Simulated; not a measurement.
## Hf_Al (+1) in a 54-atom cell of AlN (F-43m)

One charge state (+1) of a substitutional impurity in AlN (F-43m), run in a cell of 54 host atoms with 1 Al taken out and 1 Hf put in.

Calculated with an electronic-structure code; plane-wave PAW DFT, r2SCAN and PBEsol; relaxation and single points of a defect supercell at fixed charge in a uniform background.

Report form: the programs' logs are mostly left out.

## (1) The structure

The cell holds 54 atoms: 26 Al, 27 N and 1 Hf. Cell: a = 9.270 Å, b = 9.270 Å, c = 9.270 Å, α = 60.0°, β = 60.0°, γ = 60.0°. It derives from AlN (space group F-43m). Nearest the centre at fractional (0.333, 0.667, 0.667): Hf35 at 0.00 Å, N30 at 1.89 Å, N34 at 1.89 Å, N18 at 1.89 Å, N36 at 1.89 Å, Al25 at 3.09 Å, Al17 at 3.09 Å, Al5 at 3.09 Å. The cell carries charge +1.

As a file:

```xyz
54
Lattice="0.0000 6.5546 6.5546 6.5546 0.0000 6.5546 6.5546 6.5546 0.0000" Properties=species:S:1:pos:R:3 pbc="T T T"
Al    0.0000    0.0000    0.0000
N     1.0924    1.0924    1.0924
Al    2.1849    2.1849    0.0000
N     3.2773    3.2773    1.0924
Al    4.3698    4.3698    0.0000
N     5.4622    5.4622    1.0924
Al    2.1849    0.0000    2.1849
N     3.2773    1.0924    3.2773
Al    4.3698    2.1849    2.1849
N     5.4622    3.2773    3.2773
Al    6.5546    4.3698    2.1849
N     7.6471    5.4622    3.2773
Al    4.3698    0.0000    4.3698
N     5.4622    1.0924    5.4622
Al    6.5546    2.1849    4.3698
N     7.6471    3.2773    5.4622
Al    8.7395    4.3698    4.3698
N     9.8320    5.4622    5.4622
Al    0.0000    2.1849    2.1849
N     1.0924    3.2773    3.2773
Al    2.1849    4.3698    2.1849
N     3.2773    5.4622    3.2773
Al    4.3698    6.5546    2.1849
N     5.4622    7.6471    3.2773
Al    2.1849    2.1849    4.3698
N     3.2773    3.2773    5.4622
Al    4.3698    4.3698    4.3698
N     5.4622    5.4622    5.4622
Al    6.5546    6.5546    4.3698
N     7.6471    7.6471    5.4622
Al    4.3698    2.1849    6.5546
N     5.4622    3.2773    7.6471
Al    6.5546    4.3698    6.5546
N     7.6471    5.4622    7.6471
Hf    8.7395    6.5546    6.5546
N     9.8320    7.6471    7.6471
Al    0.0000    4.3698    4.3698
N     1.0924    5.4622    5.4622
Al    2.1849    6.5546    4.3698
N     3.2773    7.6471    5.4622
Al    4.3698    8.7395    4.3698
N     5.4622    9.8320    5.4622
Al    2.1849    4.3698    6.5546
N     3.2773    5.4622    7.6471
Al    4.3698    6.5546    6.5546
N     5.4622    7.6471    7.6471
Al    6.5546    8.7395    6.5546
N     7.6471    9.8320    7.6471
Al    4.3698    4.3698    8.7395
N     5.4622    5.4622    9.8320
Al    6.5546    6.5546    8.7395
N     7.6471    7.6471    9.8320
Al    8.7395    8.7395    8.7395
N     9.8320    9.8320    9.8320
```

The host's dielectric constants go in as inputs: 4.64 for the electrons alone, 8.52 with the ions, computed on the host (DFPT, PBEsol, on the r2SCAN cell), and a cell off the functional's own equilibrium shifts the ionic part.

The cell's shortest repeat is 9.3 Å.

## (2) Geometry, r2SCAN

Random displacements of about 0.05 Å break the site symmetry at the start, so that the relaxation can reach a distorted minimum if there is one. Forces are taken at one point at (¼, ¼, ¼). The cell holds 1 electron fewer than the neutral one, with a uniform background that keeps it neutral on the whole.

Contents of qp1.relax/input.yaml:

```yaml
crystal:
  lattice:
    - [0.0, 6.55463774, 6.55463774]
    - [6.55463774, 0.0, 6.55463774]
    - [6.55463774, 6.55463774, 0.0]
  atoms:
    - { symbol: Al, position: [0.0, 0.0, 0.0] }
    - { symbol: "N", position: [0.08333333, 0.08333333, 0.08333333] }
    - { symbol: Al, position: [0.0, 0.0, 0.33333333] }
    - { symbol: "N", position: [0.08333333, 0.08333333, 0.41666667] }
    - { symbol: Al, position: [0.0, 0.0, 0.66666667] }
    - { symbol: "N", position: [0.08333333, 0.08333333, 0.75] }
    - { symbol: Al, position: [0.0, 0.33333333, 0.0] }
    - { symbol: "N", position: [0.08333333, 0.41666667, 0.08333333] }
    - { symbol: Al, position: [0.0, 0.33333333, 0.33333333] }
    - { symbol: "N", position: [0.08333333, 0.41666667, 0.41666667] }
    - { symbol: Al, position: [0.0, 0.33333333, 0.66666667] }
    - { symbol: "N", position: [0.08333333, 0.41666667, 0.75] }
    - { symbol: Al, position: [0.0, 0.66666667, 0.0] }
    - { symbol: "N", position: [0.08333333, 0.75, 0.08333333] }
    - { symbol: Al, position: [0.0, 0.66666667, 0.33333333] }
    - { symbol: "N", position: [0.08333333, 0.75, 0.41666667] }
    - { symbol: Al, position: [0.0, 0.66666667, 0.66666667] }
    - { symbol: "N", position: [0.08333333, 0.75, 0.75] }
    - { symbol: Al, position: [0.33333333, 0.0, 0.0] }
    - { symbol: "N", position: [0.41666667, 0.08333333, 0.08333333] }
    - { symbol: Al, position: [0.33333333, 0.0, 0.33333333] }
    - { symbol: "N", position: [0.41666667, 0.08333333, 0.41666667] }
    - { symbol: Al, position: [0.33333333, 0.0, 0.66666667] }
    - { symbol: "N", position: [0.41666667, 0.08333333, 0.75] }
    - { symbol: Al, position: [0.33333333, 0.33333333, 0.0] }
    - { symbol: "N", position: [0.41666667, 0.41666667, 0.08333333] }
    - { symbol: Al, position: [0.33333333, 0.33333333, 0.33333333] }
    - { symbol: "N", position: [0.41666667, 0.41666667, 0.41666667] }
    - { symbol: Al, position: [0.33333333, 0.33333333, 0.66666667] }
    - { symbol: "N", position: [0.41666667, 0.41666667, 0.75] }
    - { symbol: Al, position: [0.33333333, 0.66666667, 0.0] }
    - { symbol: "N", position: [0.41666667, 0.75, 0.08333333] }
    - { symbol: Al, position: [0.33333333, 0.66666667, 0.33333333] }
    - { symbol: "N", position: [0.41666667, 0.75, 0.41666667] }
    - { symbol: Hf, position: [0.33333333, 0.66666667, 0.66666667] }
    - { symbol: "N", position: [0.41666667, 0.75, 0.75] }
    - { symbol: Al, position: [0.66666667, 0.0, 0.0] }
    - { symbol: "N", position: [0.75, 0.08333333, 0.08333333] }
    - { symbol: Al, position: [0.66666667, 0.0, 0.33333333] }
    - { symbol: "N", position: [0.75, 0.08333333, 0.41666667] }
    - { symbol: Al, position: [0.66666667, 0.0, 0.66666667] }
    - { symbol: "N", position: [0.75, 0.08333333, 0.75] }
    - { symbol: Al, position: [0.66666667, 0.33333333, 0.0] }
    - { symbol: "N", position: [0.75, 0.41666667, 0.08333333] }
    - { symbol: Al, position: [0.66666667, 0.33333333, 0.33333333] }
    - { symbol: "N", position: [0.75, 0.41666667, 0.41666667] }
    - { symbol: Al, position: [0.66666667, 0.33333333, 0.66666667] }
    - { symbol: "N", position: [0.75, 0.41666667, 0.75] }
    - { symbol: Al, position: [0.66666667, 0.66666667, 0.0] }
    - { symbol: "N", position: [0.75, 0.75, 0.08333333] }
    - { symbol: Al, position: [0.66666667, 0.66666667, 0.33333333] }
    - { symbol: "N", position: [0.75, 0.75, 0.41666667] }
    - { symbol: Al, position: [0.66666667, 0.66666667, 0.66666667] }
    - { symbol: "N", position: [0.75, 0.75, 0.75] }
  host:
    repeats: [3, 3, 3]
    atoms:
      - { symbol: Al, position: [0.0, 0.0, 0.0] }
      - { symbol: "N", position: [0.25, 0.25, 0.25] }
total_charge: 1
basis:
  ecutwfc: 500
  xc_grid: 2
hamiltonian:
  xc: r2scan
kpoints:
  mp_grid: { grid: [1, 1, 1], shift: [0.25, 0.25, 0.25] }
scf:
  occupations: { method: fixed }
  max_iter: 100
output:
  forces: true
  charged_corrections:
    epsilon: 4.64
    static_epsilon: 8.52
    defect_position: [0.333333, 0.666667, 0.666667]
relax:
  f_tol: 0.02
  max_steps: 80
  random_displacement: { amplitude: 0.05, seed: 5151 }
checkpoint:
  write: "../qp1.relax.run"
  compress: false
  write_wavefunctions: true
  write_every: 100000
```

Launch:

```sh
$ dft run input.yaml --threads 4 --pin off --max-ram 7536MiB --backend cpu --events-out ev --progress --plain --runs-dir out
```

The job ended after 62 s (4 threads of Arm Neoverse V1, shared host; peak memory 1.3 GiB; 3.9 min of CPU time).

Step by step:

```
step  energy less that of the first step (eV)  largest force component (eV/Å)
   1                                   0.0000                          2.3760
   2                                  -1.9499                          0.9384
   3                                  -2.0744                          1.8688
   4                                  -2.3588                          0.1393
   5                                  -2.3625                          0.0407
   6                                  -2.3627                          0.0108
```

The atoms that moved most (Å, from the sites as typed, ahead of the random displacement, the mean shift of all atoms taken out):

```
atom      dx      dy      dz  length
 N18   0.077  -0.069  -0.069   0.124
 N30  -0.069   0.076  -0.069   0.124
 N34  -0.069  -0.069   0.076   0.124
 N36   0.062   0.062   0.062   0.108
Al33  -0.038  -0.038  -0.006   0.054
Al17  -0.006  -0.038  -0.038   0.054
Al29  -0.038  -0.006  -0.038   0.054
Al51  -0.035   0.008   0.035   0.051
```

The largest force component ends at 0.0108 eV/Å, within the tolerance of 0.02 eV/Å. The energy fell by 2.36 eV, counted from the randomly displaced start.

Neighbours of Hf35 at the end:

```
atom  distance (Å)
 N34         2.010
 N30         2.010
 N18         2.010
 N36         2.019
Al29         3.128
Al33         3.128
Al17         3.128
Al21         3.140
Al25         3.140
Al13         3.140
 Al5         3.140
Al51         3.140
Al47         3.140
Al31         3.146
Al23         3.147
Al53         3.147
```

## (3) Single point on the relaxed structure

The relaxed structure is kept and the sampling changed to a 2×2×2 shifted mesh. This run also reports how far each state near the gap is spread.

The sampling is now a 2×2×2 shifted mesh.

Contents of qp1.point/input.yaml:

```yaml
crystal:
  checkpoint: "../qp1.relax.run"
  host: checkpoint
total_charge: 1
basis:
  ecutwfc: 500
  xc_grid: 2
hamiltonian:
  xc: r2scan
kpoints:
  mp_grid: { grid: [2, 2, 2], shift: [0.5, 0.5, 0.5] }
scf:
  occupations: { method: fermi_dirac, width: 0.01 }
  max_iter: 100
output:
  forces: true
  eigenvalues: true
  charged_corrections:
    epsilon: 4.64
    static_epsilon: 8.52
    defect_position: [0.333333, 0.666667, 0.666667]
  eigenstates: { localisation: true }
  populations: true
  band_densities: [{ bands: [v1, v1] }, { bands: [c1, c1] }]
  write_density: true
  write_potential: true
  volumetric_format: npy
  elf: true
checkpoint:
  read: "../qp1.relax.run"
  write: "../qp1.point.run"
  compress: false
  write_wavefunctions: false
  write_every: 100000
```

Elapsed: 50 s, on 4 threads; peak memory 2.7 GiB; 3.1 min of CPU time.

Under r2SCAN at a 2×2×2 shifted mesh the largest force component on this structure is 0.15 eV/Å, so it isn't at rest in these settings.

States next to the filling edge at the first k-point, on the run's own zero (eigenstates.tsv). The participation number counts the atoms that a state is spread over, of 54; bands count from 0.

```
spin  band  energy (eV)  occupation  participation  largest share on  share
both   113        6.901        2.00           26.6               N20   0.08
both   114        6.910        2.00           29.1               N52   0.05
both   115        7.008        2.00           33.2               N32   0.05
both   116        7.008        2.00           33.2               N54   0.05
both   117        7.225        2.00           27.4               N40   0.06
both   118        7.225        2.00           27.5                N2   0.06
both   119       12.075        0.00           24.3              Hf35   0.15
both   120       12.145        0.00           22.9              Hf35   0.16
both   121       12.145        0.00           22.9              Hf35   0.16
both   122       12.560        0.00           52.3              Hf35   0.03
both   123       12.722        0.00            8.1              Hf35   0.33
```

Under r2SCAN at the first k-point of a 2×2×2 shifted mesh, the highest filled state is spread over 27 of 54 atoms, and the lowest empty one, 4.85 eV above it, is spread over 24 of 54 atoms.

Löwdin populations of the atoms near the centre, and their excess over far atoms of the same element, which can also hold differences between inequivalent host sites (the log counts sites from 0):

```
atom  distance from the centre (Å)  electrons  excess
Hf35                          0.02     24.773       -
 N36                          2.00      5.935  -0.122
 N34                          2.01      5.934  -0.123
 N30                          2.02      5.934  -0.123
 N18                          2.02      5.934  -0.123
Al23                          3.13      1.868   0.008
Al53                          3.13      1.868   0.008
Al31                          3.13      1.868   0.008
```

Smooth density of the highest filled band in the ac plane at fractional y = 0.667, through the centre, with atoms of Al and Hf within 0.45 Å of it.

Ten steps, logarithmic in the rise over the least value, from '0' (0.01 × 1e-2 Å⁻³) to '9' (2.63 × 1e-2 Å⁻³), each cell a mean:
```
00123332000123331111123320
33211110011111112444211112
45431000133310013567531013
56653101134432002578863113
46765212224554212468975322
24565324422455311246876421
11234434531244320013565421
00012332334322210001244320
01000111235421100001122210
44420000233320002344210012
57653100233210013566531013
68886310134542002578864213
57998630024665212469986422
25899752003676421247997531
12578763001466531114787631
00246652001345531002456530
11123331001123321001233321
44321111122221102343211112
56653101244432102566531013
67875311346664212578753213
57998531246887421468986322
35899742125898641247997521
12578752002688751114687630
01245652001356641002356530
```
Columns run along a (9.3 Å), rows up along c (9.3 Å). Atoms in or near the plane, at fractional coordinates: Al at (0.00, 0.01), Al at (0.00, 0.33), Al at (0.99, 0.67), Al at (0.33, 0.01), Al at (0.33, 0.33), Hf at (0.33, 0.67), Al at (0.67, 0.00), Al at (0.67, 0.33), Al at (0.67, 0.67).

Smooth density of the lowest empty band in the ac plane at fractional y = 0.667, through the centre, with atoms of Al and Hf within 0.45 Å of it.

Ten steps, logarithmic in the rise over the least value, from '0' (0.000 Å⁻³) to '9' (0.061 Å⁻³), each cell a mean:
```
02566665302344443002334442
22567776532444444212344444
42356777642445544321344455
54246777653345544321234455
54334677653344444322223455
44332577774333343322322244
22344588898443321111221112
02566788899755542001232210
03677887787777665202344432
22578898888777776412444444
32367888876677776532344444
32235788764356776531234444
33323577764234666531233333
22232356643333455421222232
01123223322444222211222111
00223331003455431002333320
00233443102455543102444432
21234444311455544212344443
32234444321244444321244444
32233444321233444321134444
32233344322222344322222344
32122233322322233222221233
11122211011222111111221111
01344442001233320001233210
```
Columns run along a (9.3 Å), rows up along c (9.3 Å). Atoms in or near the plane, at fractional coordinates: Al at (0.00, 0.01), Al at (0.00, 0.33), Al at (0.99, 0.67), Al at (0.33, 0.01), Al at (0.33, 0.33), Hf at (0.33, 0.67), Al at (0.67, 0.00), Al at (0.67, 0.33), Al at (0.67, 0.67).

ELF in the ac plane at fractional y = 0.667, through the centre, with atoms of Al and Hf within 0.45 Å of it. It is the smooth field of the valence electrons, not physical close to the nuclei.

Values, 13 rows by 16 columns, each cell a mean:
```
0.12 0.16 0.28 0.29 0.14 0.10 0.13 0.23 0.28 0.18 0.09 0.10 0.19 0.28 0.22 0.10
0.71 0.72 0.44 0.10 0.15 0.57 0.75 0.61 0.25 0.11 0.47 0.75 0.69 0.35 0.09 0.35
0.73 0.79 0.71 0.21 0.27 0.35 0.71 0.79 0.70 0.27 0.42 0.79 0.79 0.76 0.39 0.28
0.34 0.74 0.71 0.32 0.75 0.73 0.45 0.63 0.78 0.42 0.06 0.48 0.78 0.80 0.61 0.04
0.02 0.20 0.39 0.19 0.64 0.82 0.77 0.30 0.38 0.27 0.03 0.04 0.30 0.49 0.39 0.04
0.54 0.56 0.32 0.10 0.14 0.39 0.45 0.22 0.08 0.12 0.38 0.56 0.50 0.23 0.10 0.26
0.75 0.81 0.75 0.43 0.18 0.49 0.64 0.63 0.48 0.19 0.49 0.79 0.80 0.68 0.28 0.31
0.52 0.80 0.80 0.76 0.19 0.33 0.76 0.79 0.79 0.39 0.18 0.68 0.80 0.81 0.62 0.09
0.05 0.39 0.63 0.63 0.14 0.03 0.26 0.61 0.66 0.38 0.02 0.11 0.52 0.65 0.53 0.04
0.30 0.31 0.22 0.16 0.14 0.24 0.28 0.24 0.17 0.14 0.20 0.28 0.27 0.19 0.14 0.17
0.75 0.81 0.66 0.27 0.21 0.66 0.81 0.73 0.39 0.13 0.50 0.79 0.79 0.55 0.17 0.34
0.67 0.80 0.80 0.70 0.18 0.49 0.80 0.79 0.77 0.33 0.31 0.76 0.79 0.80 0.53 0.16
0.14 0.62 0.75 0.73 0.16 0.06 0.44 0.74 0.76 0.39 0.03 0.29 0.71 0.76 0.59 0.02
```
Columns run along a (9.3 Å), rows up along c (9.3 Å). Atoms in or near the plane, at fractional coordinates: Al at (0.00, 0.01), Al at (0.00, 0.33), Al at (0.99, 0.67), Al at (0.33, 0.01), Al at (0.33, 0.33), Hf at (0.33, 0.67), Al at (0.67, 0.00), Al at (0.67, 0.33), Al at (0.67, 0.67).

## (4) Single point on the relaxed structure, PBEsol

PBEsol on the same structure is run to see how far the result rests on the functional, though not on the errors that semilocal functionals share. This run also reports how far each state near the gap is spread.

qp1.pbesol/input.yaml, as its differences from qp1.point/input.yaml of step 3:

```diff
@@ -5,6 +5,6 @@
 basis:
-  ecutwfc: 500
+  ecutwfc: 420
   xc_grid: 2
 hamiltonian:
-  xc: r2scan
+  xc: pbesol
 kpoints:
@@ -27,6 +27,4 @@
   volumetric_format: npy
-  elf: true
 checkpoint:
-  read: "../qp1.relax.run"
-  write: "../qp1.point.run"
+  write: "../qp1.pbesol.run"
   compress: false
```

Elapsed: 32 s, on 4 threads; peak memory 2 GiB.

Under PBEsol at a 2×2×2 shifted mesh the largest force component on this structure is 0.15 eV/Å, so it isn't at rest in these settings.

Under PBEsol at the first k-point of a 2×2×2 shifted mesh, the highest filled state is spread over 27 of 54 atoms, and the lowest empty one, 4.17 eV above it, is spread over 29 of 54 atoms.

Smooth density of the highest filled band in the ac plane at fractional y = 0.667, through the centre, with atoms of Al and Hf within 0.45 Å of it.

Values in units of 1e-2 Å⁻³, 13 rows by 16 columns, each cell a mean:
```
0.1 0.0 0.1 0.1 0.0 0.0 0.0 0.0 0.1 0.1 0.1 0.1 0.1 0.1 0.1 0.0
0.3 0.3 0.1 0.0 0.0 0.1 0.1 0.1 0.0 0.0 0.2 0.7 0.6 0.1 0.0 0.1
0.3 0.7 0.4 0.1 0.1 0.1 0.2 0.3 0.1 0.0 0.1 0.7 1.7 0.6 0.1 0.1
0.0 0.1 0.2 0.2 0.1 0.2 0.1 0.1 0.2 0.1 0.0 0.1 0.4 0.5 0.2 0.0
0.0 0.0 0.0 0.1 0.0 0.1 0.2 0.1 0.0 0.0 0.0 0.0 0.0 0.1 0.1 0.0
0.4 0.5 0.1 0.0 0.0 0.1 0.1 0.1 0.0 0.0 0.2 0.4 0.3 0.1 0.0 0.1
0.5 1.9 1.3 0.2 0.0 0.0 0.2 0.4 0.1 0.0 0.1 0.9 1.8 0.7 0.1 0.1
0.1 0.9 2.0 0.8 0.1 0.0 0.1 0.7 0.5 0.1 0.0 0.2 1.4 1.5 0.4 0.0
0.0 0.1 0.3 0.4 0.1 0.0 0.0 0.2 0.3 0.1 0.0 0.0 0.1 0.4 0.3 0.0
0.2 0.2 0.1 0.0 0.0 0.1 0.1 0.1 0.0 0.0 0.1 0.2 0.1 0.0 0.0 0.1
0.6 1.3 0.6 0.1 0.0 0.1 0.4 0.5 0.1 0.0 0.2 0.7 0.9 0.3 0.0 0.1
0.2 1.5 2.0 0.6 0.1 0.1 0.5 1.6 0.9 0.2 0.1 0.4 1.6 1.1 0.3 0.1
0.0 0.2 0.6 0.5 0.1 0.0 0.1 0.5 0.7 0.3 0.0 0.0 0.3 0.6 0.3 0.0
```
Columns run along a (9.3 Å), rows up along c (9.3 Å). Atoms in or near the plane, at fractional coordinates: Al at (0.00, 0.01), Al at (0.00, 0.33), Al at (0.99, 0.67), Al at (0.33, 0.01), Al at (0.33, 0.33), Hf at (0.33, 0.67), Al at (0.67, 0.00), Al at (0.67, 0.33), Al at (0.67, 0.67).

(Continued in part 2 of 2.)

[Logs are printed without paths, hosts, clocks, repeated set-up lines and the standing remarks that a program may print on its own settings, such as how far it seeks lower states.]

[Hosts, paths, dates, database ids (printed as entryN), source tags and the programs' standing remarks are cut or masked in the printed files.]

[A defect's name tells the site on which it was built; relaxed atoms can leave that site.]

[For some hosts the program warned that the k-mesh of the response run may be too coarse for force constants and the static dielectric constant; such warnings are not shown here.]
